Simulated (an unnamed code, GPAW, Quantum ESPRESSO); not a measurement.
# Monolayer MgCl2: surface electronic structure, part 4 of 9

Aim: the bands that angle-resolved photoemission would see on monolayer MgCl2, and the vacuum level.

unnamed code, Quantum ESPRESSO 7.5 and GPAW 26.7.0; DFT, LDA, plane-wave PAW, default files, scalar-relativistic (the session's first sound run).

So far, gap on the k-mesh (eV): step 2 (the crystal that the slab is cut from) 4.51.

## Step 5: The same cell in Quantum ESPRESSO

This step: DFT, LDA, plane waves, ultrasoft GBRV pseudopotentials, scalar-relativistic (Quantum ESPRESSO 7.5).

The main run's cell is run in Quantum ESPRESSO, with other potentials, to see which digits hang on the program.

The input, scf.in:

```
&control
  calculation = 'scf'
  prefix = 'pes'
  outdir = './tmp'
  pseudo_dir = './pp'
  tprnfor = .true.
/
&system
  ibrav = 0
  nat = 3
  ntyp = 2
  ecutwfc = 40.0
  ecutrho = 200.0
  occupations = 'smearing'
  nbnd = 20
  smearing = 'fd'
  degauss = 0.00147
/
&electrons
  conv_thr = 1.8e-08
  mixing_beta = 0.3
  electron_maxstep = 120
  mixing_mode = 'local-TF'
/
ATOMIC_SPECIES
Cl 35.4500 cl_lda_v1.4.uspp.F.UPF
Mg 24.3050 mg_lda_v1.4.uspp.F.UPF
CELL_PARAMETERS angstrom
 3.933483000 0.000000000 0.000000000
 0.000000000 3.933483000 0.000000000
 0.000000000 0.000000000 17.661942905
ATOMIC_POSITIONS crystal
Cl 0.000000000 0.500000000 0.571290077
Mg 0.500000000 0.500000000 0.500000000
Cl 0.500000000 0.000000000 0.428709923
K_POINTS automatic
8 8 1 0 0 0
```

Run with:

```
> OMP_NUM_THREADS=1 mpirun -n 4 pw.x -nk 4 -in scf.in > scf.out
```

The program printed:

```text
Program PWSCF v.7.5 starts

     This program is part of the open-source Quantum ESPRESSO suite
     for quantum simulation of materials; please cite
         "P. Giannozzi et al., J. Phys.:Condens. Matter 21 395502 (2009);
         "P. Giannozzi et al., J. Phys.:Condens. Matter 29 465901 (2017);
         "P. Giannozzi et al., J. Chem. Phys. 152 154105 (2020);
          URL
     in publications or presentations arising from this work. More details at

     Parallel version (MPI & OpenMP), running on       4 processor cores
     Number of MPI processes:                 4
     Threads/MPI process:                     1

     MPI processes distributed on     1 nodes
     314738 MiB available memory on the printing compute node when the environment starts

     Current dimensions of program PWSCF are:
     Max number of different atomic species (ntypx) = 10
     Max number of k-points (npk) =  40000
     Max angular momentum in pseudopotentials (lmaxx) =  4
     Message from routine setup:
     using ibrav=0 with symmetry is DISCOURAGED, use correct ibrav instead

     K-points division:     npool     =       4
     Subspace diagonalization in iterative solution of the eigenvalue problem:
     a serial algorithm will be used

     G-vector sticks info
     --------------------
     sticks:   dense  smooth     PW     G-vecs:    dense   smooth      PW
     Sum         877     697    213                88115    62831   10349

     Using Slab Decomposition

     bravais-lattice index     =            0
     lattice parameter (alat)  =       7.4332  a.u.
     unit-cell volume          =    1844.1219 (a.u.)^3
     number of atoms/cell      =            3
     number of atomic types    =            2
     number of electrons       =        24.00
     number of Kohn-Sham states=           20
     kinetic-energy cutoff     =      40.0000  Ry
     charge density cutoff     =     200.0000  Ry
     scf convergence threshold =      1.8E-08
     mixing beta               =       0.3000
     number of iterations used =            8  local-TF  mixing
     Exchange-correlation=  SLA  PZ   NOGX NOGC
                           (   1   1   0   0   0   0   0)

     celldm(1)=   7.433206  celldm(2)=   0.000000  celldm(3)=   0.000000
     celldm(4)=   0.000000  celldm(5)=   0.000000  celldm(6)=   0.000000

     crystal axes: (cart. coord. in units of alat)
               a(1) = (   1.000000   0.000000   0.000000 )
               a(2) = (   0.000000   1.000000   0.000000 )
               a(3) = (   0.000000   0.000000   4.490154 )

     reciprocal axes: (cart. coord. in units 2 pi/alat)
               b(1) = (  1.000000  0.000000  0.000000 )
               b(2) = (  0.000000  1.000000  0.000000 )
               b(3) = (  0.000000  0.000000  0.222710 )

     PseudoPot. # 1 for Cl read from file:
     ./pp/cl_lda_v1.4.uspp.F.UPF
     Pseudo is Ultrasoft + core correction, Zval =  7.0
     Generated by new atomic code, or converted to UPF format
     Using radial grid of  909 points,  6 beta functions with:
                l(1) =   0
                l(2) =   0
                l(3) =   1
                l(4) =   1
                l(5) =   2
                l(6) =   2
     Q(r) pseudized with  8 coefficients,  rinner =    1.300   1.300   1.300
                                                       1.300   1.300

     PseudoPot. # 2 for Mg read from file:
     ./pp/mg_lda_v1.4.uspp.F.UPF
     Pseudo is Ultrasoft, Zval = 10.0
     Generated by new atomic code, or converted to UPF format
     Using radial grid of  821 points,  7 beta functions with:
                l(1) =   0
                l(2) =   0
                l(3) =   0
                l(4) =   1
                l(5) =   1
                l(6) =   2
                l(7) =   2
     Q(r) pseudized with  8 coefficients,  rinner =    1.200   1.200   1.200
                                                       1.200   1.200

     atomic species   valence    mass     pseudopotential
     Cl                7.00    35.45000     Cl( 1.00)
     Mg               10.00    24.30500     Mg( 1.00)

      8 Sym. Ops. (no inversion) found

   Cartesian axes

     site n.     atom                  positions (alat units)
         1        Cl     tau(   1) = (   0.0000000   0.5000000   2.5651802  )
         2        Mg     tau(   2) = (   0.5000000   0.5000000   2.2450768  )
         3        Cl     tau(   3) = (   0.5000000   0.0000000   1.9249734  )

     number of k points=    15  Fermi-Dirac smearing, width (Ry)=  0.0015
                       cart. coord. in units 2pi/alat
        k(    1) = (   0.0000000   0.0000000   0.0000000), wk =   0.0312500
        k(    2) = (   0.0000000   0.1250000   0.0000000), wk =   0.1250000
        k(    3) = (   0.0000000   0.2500000   0.0000000), wk =   0.1250000
        k(    4) = (   0.0000000   0.3750000   0.0000000), wk =   0.1250000
        k(    5) = (   0.0000000  -0.5000000   0.0000000), wk =   0.0625000
        k(    6) = (   0.1250000   0.1250000   0.0000000), wk =   0.1250000
        k(    7) = (   0.1250000   0.2500000   0.0000000), wk =   0.2500000
        k(    8) = (   0.1250000   0.3750000   0.0000000), wk =   0.2500000
        k(    9) = (   0.1250000  -0.5000000   0.0000000), wk =   0.1250000
        k(   10) = (   0.2500000   0.2500000   0.0000000), wk =   0.1250000
        k(   11) = (   0.2500000   0.3750000   0.0000000), wk =   0.2500000
        k(   12) = (   0.2500000  -0.5000000   0.0000000), wk =   0.1250000
        k(   13) = (   0.3750000   0.3750000   0.0000000), wk =   0.1250000
        k(   14) = (   0.3750000  -0.5000000   0.0000000), wk =   0.1250000
        k(   15) = (  -0.5000000  -0.5000000   0.0000000), wk =   0.0312500

     Dense  grid:    88115 G-vectors     FFT dimensions: (  36,  36, 160)

     Smooth grid:    62831 G-vectors     FFT dimensions: (  30,  30, 135)

     Initial potential from superposition of free atoms

     starting charge      23.6998, renormalised to      24.0000

     negative rho (up, down):  3.076E-02 0.000E+00
     Starting wfcs are   13 randomized atomic wfcs +    7 random wfcs

     Self-consistent Calculation

     iteration #  1     ecut=    40.00 Ry     beta= 0.30
     Davidson diagonalization with overlap
     ethr =  1.00E-02,  avg # of iterations =  7.7

     Threshold (ethr) on eigenvalues was too large:
     Diagonalizing with lowered threshold

[...]
Davidson diagonalization with overlap
     ethr =  1.28E-05,  avg # of iterations =  3.1

     negative rho (up, down):  2.815E-02 0.000E+00

     total energy              =    -192.01071608 Ry
     estimated scf accuracy    <       0.00014516 Ry

     iteration #  6     ecut=    40.00 Ry     beta= 0.30
     Davidson diagonalization with overlap
     ethr =  6.05E-07,  avg # of iterations =  5.5

     negative rho (up, down):  2.974E-02 0.000E+00

     total energy              =    -192.01074563 Ry
     estimated scf accuracy    <       0.00007306 Ry

     iteration #  7     ecut=    40.00 Ry     beta= 0.30
     Davidson diagonalization with overlap
     ethr =  3.04E-07,  avg # of iterations =  5.3

     negative rho (up, down):  2.967E-02 0.000E+00

     total energy              =    -192.01075073 Ry
     estimated scf accuracy    <       0.00000532 Ry

     iteration #  8     ecut=    40.00 Ry     beta= 0.30
     Davidson diagonalization with overlap
     ethr =  2.21E-08,  avg # of iterations =  4.0

     negative rho (up, down):  2.905E-02 0.000E+00

     total energy              =    -192.01074826 Ry
     estimated scf accuracy    <       0.00000424 Ry

     iteration #  9     ecut=    40.00 Ry     beta= 0.30
     Davidson diagonalization with overlap
     ethr =  1.77E-08,  avg # of iterations =  2.5

     negative rho (up, down):  2.898E-02 0.000E+00

     total energy              =    -192.01074681 Ry
     estimated scf accuracy    <       0.00000071 Ry

     iteration # 10     ecut=    40.00 Ry     beta= 0.30
     Davidson diagonalization with overlap
     ethr =  2.96E-09,  avg # of iterations =  4.4

     negative rho (up, down):  2.888E-02 0.000E+00

     total energy              =    -192.01074595 Ry
     estimated scf accuracy    <       0.00000047 Ry

     iteration # 11     ecut=    40.00 Ry     beta= 0.30
     Davidson diagonalization with overlap
     ethr =  1.95E-09,  avg # of iterations =  2.6

     negative rho (up, down):  2.883E-02 0.000E+00

     total energy              =    -192.01074601 Ry
     estimated scf accuracy    <       0.00000005 Ry

     iteration # 12     ecut=    40.00 Ry     beta= 0.30
     Davidson diagonalization with overlap
     ethr =  1.98E-10,  avg # of iterations =  1.2

     negative rho (up, down):  2.878E-02 0.000E+00

     total energy              =    -192.01074599 Ry
     estimated scf accuracy    <       0.00000002 Ry

     iteration # 13     ecut=    40.00 Ry     beta= 0.30
     Davidson diagonalization with overlap
     ethr =  1.01E-10,  avg # of iterations =  2.0

     negative rho (up, down):  2.877E-02 0.000E+00

     End of self-consistent calculation

          k = 0.0000 0.0000 0.0000 (  7899 PWs)   bands (ev):

   -78.2785 -45.7369 -45.7072 -45.7072 -18.7363 -18.2951  -7.5352  -7.1311
    -7.1311  -6.3927  -5.8278  -5.8278  -0.5788   0.5435   2.1784   2.1963
     2.7904   3.5219   4.1118   4.9114

          k = 0.0000 0.1250 0.0000 (  7927 PWs)   bands (ev):

   -78.2785 -45.7369 -45.7075 -45.7072 -18.7034 -18.2932  -7.6366  -7.2613
    -7.1077  -6.3861  -5.9268  -5.8180  -0.2787   0.7696   2.3118   2.3291
     2.9625   3.6394   4.1583   4.8005

          k = 0.0000 0.2500 0.0000 (  7899 PWs)   bands (ev):

   -78.2785 -45.7368 -45.7083 -45.7072 -18.6157 -18.2958  -8.0456  -7.3229
    -7.0496  -6.4957  -6.0382  -5.7951   0.3373   1.3623   2.6301   2.7516
     3.3305   3.8476   4.3321   4.7728

          k = 0.0000 0.3750 0.0000 (  7869 PWs)   bands (ev):

   -78.2785 -45.7367 -45.7091 -45.7071 -18.5037 -18.3209  -8.4405  -7.4035
    -6.9888  -6.5499  -6.1068  -5.7733   0.8330   2.1127   3.0059   3.2320
     3.6486   3.9702   4.2323   4.5737

          k = 0.0000-0.5000 0.0000 (  7842 PWs)   bands (ev):

   -78.2785 -45.7366 -45.7094 -45.7071 -18.4252 -18.3629  -8.5924  -7.4642
    -6.9628  -6.5202  -6.1512  -5.7647   1.0101   2.6868   2.9845   3.3730
     3.6807   4.0616   4.5562   4.5564

          k = 0.1250 0.1250 0.0000 (  7931 PWs)   bands (ev):

   -78.2785 -45.7368 -45.7075 -45.7075 -18.6715 -18.2904  -7.6952  -7.3184
    -7.1814  -6.3759  -6.0231  -5.8260   0.0274   0.9961   2.4273   2.4696
     3.1101   3.7613   4.1724   4.7597

          k = 0.1250 0.2500 0.0000 (  7893 PWs)   bands (ev):

   -78.2785 -45.7367 -45.7083 -45.7075 -18.5869 -18.2901  -8.0446  -7.3663
    -7.1563  -6.4822  -6.1450  -5.8229   0.6627   1.5670   2.7044   2.8585
     3.3824   3.9538   4.2141   4.4778

          k = 0.1250 0.3750 0.0000 (  7875 PWs)   bands (ev):

   -78.2785 -45.7366 -45.7091 -45.7074 -18.4793 -18.3109  -8.4270  -7.3734
    -7.1441  -6.5512  -6.1947  -5.8330   1.2082   2.1635   2.8023   3.2376
     3.7370   3.9427   4.2338   4.5537

          k = 0.1250-0.5000 0.0000 (  7848 PWs)   bands (ev):

[...]
3.7846   4.2260   4.6123   4.6702

          k = 0.2500 0.2500 0.0000 (  7881 PWs)   bands (ev):

[...]
3.5211   4.0071   4.1987   4.5625

          k = 0.2500 0.3750 0.0000 (  7882 PWs)   bands (ev):

[...]
3.9983   4.1126   4.3792   4.8075

          k = 0.2500-0.5000 0.0000 (  7844 PWs)   bands (ev):

   -78.2784 -45.7365 -45.7093 -45.7082 -18.3509 -18.3188  -8.5804  -7.4232
    -7.2762  -6.5610  -6.4540  -5.9652   1.8449   1.9596   2.3769   3.6750
     3.9887   4.4666   4.8676   5.1477

          k = 0.3750 0.3750 0.0000 (  7860 PWs)   bands (ev):

   -78.2784 -45.7365 -45.7090 -45.7090 -18.3446 -18.2753  -8.5889  -7.5665
    -7.1359  -6.6452  -6.5914  -6.0230   1.4470   1.6449   2.8292   3.8995
     3.9955   4.6764   5.0892   5.2805

          k = 0.3750-0.5000 0.0000 (  7844 PWs)   bands (ev):

   -78.2784 -45.7364 -45.7093 -45.7090 -18.2967 -18.2871  -8.6771  -7.5452
    -7.1559  -6.6430  -6.6253  -6.0824   1.3727   1.4053   2.7858   3.9290
     4.5021   5.2007   5.2204   5.8162

          k =-0.5000-0.5000 0.0000 (  7804 PWs)   bands (ev):

   -78.2784 -45.7364 -45.7093 -45.7093 -18.2737 -18.2737  -8.7464  -7.5441
    -7.1377  -6.6638  -6.6638  -6.1498   1.2027   1.2027   2.7681   3.9265
     5.0090   5.7307   5.9002   6.2495

     the Fermi energy is    -4.1665 ev

!    total energy              =    -192.01074600 Ry
     estimated scf accuracy    <          2.9E-09 Ry
     smearing contrib. (-TS)   =       0.00000000 Ry
     internal energy E=F+TS    =    -192.01074600 Ry

     The total energy is F=E-TS. E is the sum of the following terms:
     one-electron contribution =    -585.68342276 Ry
     hartree contribution      =     289.94295085 Ry
     xc contribution           =     -35.27260047 Ry
     ewald contribution        =     139.00232638 Ry

     convergence has been achieved in  13 iterations

     negative rho (up, down):  2.877E-02 0.000E+00

     Forces acting on atoms (cartesian axes, Ry/au):

     atom    1 type  1   force =     0.00000000    0.00000000    0.00203325
     atom    2 type  2   force =     0.00000000    0.00000000    0.00000000
     atom    3 type  1   force =     0.00000000    0.00000000   -0.00203325

     Total force =     0.002875     Total SCF correction =     0.000101

     XML data file, charge density, pseudopotentials, collected wavefunctions

     Called by init_run:

     Called by electrons:

     Called by c_bands:

     Called by *egterg:

     Called by h_psi:

     General routines

     Parallel routines

=------------------------------------------------------------------------------=
   JOB DONE.
=------------------------------------------------------------------------------=
```

This step gave:

| Quantity | Value |
| --- | --- |
| free energy | -2612.4393 eV |
| Fermi energy | -4.167 eV |
| gap on the k-mesh | 5.186 eV |

## Step 6: Quantum ESPRESSO: planar potential

pp.x writes the bare plus Hartree potential and average.x takes its planar mean, whose flat part in the vacuum is the vacuum level.

The input, pp.in:

```
&inputpp
  prefix = 'pes'
  outdir = './tmp'
  filplot = 'v.dat'
  plot_num = 11
/
```

The input, average.in:

```
1
v.dat
1.0
400
3
3.779
```

Run with:

```
> OMP_NUM_THREADS=1 pp.x -in pp.in > pp.out
> OMP_NUM_THREADS=1 average.x < average.in > average.out
```

The program printed:

```text
[banner, memory and clock lines left out]
Program POST-PROC v.7.5 starts

          URL

     ./tmp/pes.save/

     IMPORTANT: XC functional enforced from input :
     Exchange-correlation= PZ
                           (   1   1   0   0   0   0   0)
     Any further DFT definition will be discarded
     Please, verify this is what you really want

     G-vector sticks info

     negative rho (up, down):  2.877E-02 0.000E+00

     Calling punch_plot, plot_num =  11
     Writing data to file  v.dat
     Message from routine chdens:
     namelist plot not found or invalid, exiting
```

This step gave:

```yaml
ionisation_potential_upper_face: 8.218 eV
upper_vacuum_level_less_the_lowest_empty_level_kohn_sham_affinity: 3.032 eV
ionisation_potential_lower_face: 8.218 eV
```

From the valence-band maximum. Table of planar mean, electrostatic potential by z:

```
z (Å)  planar mean, electrostatic potential (eV)
  0.0                                       8.22
  0.5                                       8.22
  1.0                                       8.22
  1.5                                       8.22
  2.0                                       8.22
  2.5                                       8.22
  3.0                                       8.22
  3.5                                       8.22
  4.0                                       8.22
  4.5                                       8.22
  5.0                                       8.21
  5.5                                       8.19
  6.0                                       8.07
  6.5                                       7.38
  7.0                                       3.81
  7.5                                      -4.51
  8.0                                      -1.07
  8.5                                     -0.187
  9.0                                      -1.16
  9.5                                      0.491
 10.0                                      -4.81
 10.5                                      0.991
 11.0                                       6.78
 11.5                                       7.95
 12.0                                       8.17
 12.5                                       8.21
 13.0                                       8.22
 13.5                                       8.22
 14.0                                       8.22
 14.5                                       8.22
 15.0                                       8.22
 15.5                                       8.22
 16.0                                       8.22
 16.5                                       8.22
 17.0                                       8.22
 17.5                                       8.22
```

(Continued in part 5 of 9.)

[Logs are printed without paths, hosts, clocks, repeated set-up lines and the standing remarks that a program may print on its own settings, such as how far it seeks lower states.]

[Hosts, paths, dates, database ids (printed as entryN), source tags and the programs' standing remarks are cut or masked in the printed files.]

[Maps of the electrostatic potential energy from the unnamed code leave out the sawtooth potential of an applied field or a dipole correction, so their vacuum need not be flat; work functions include it.]
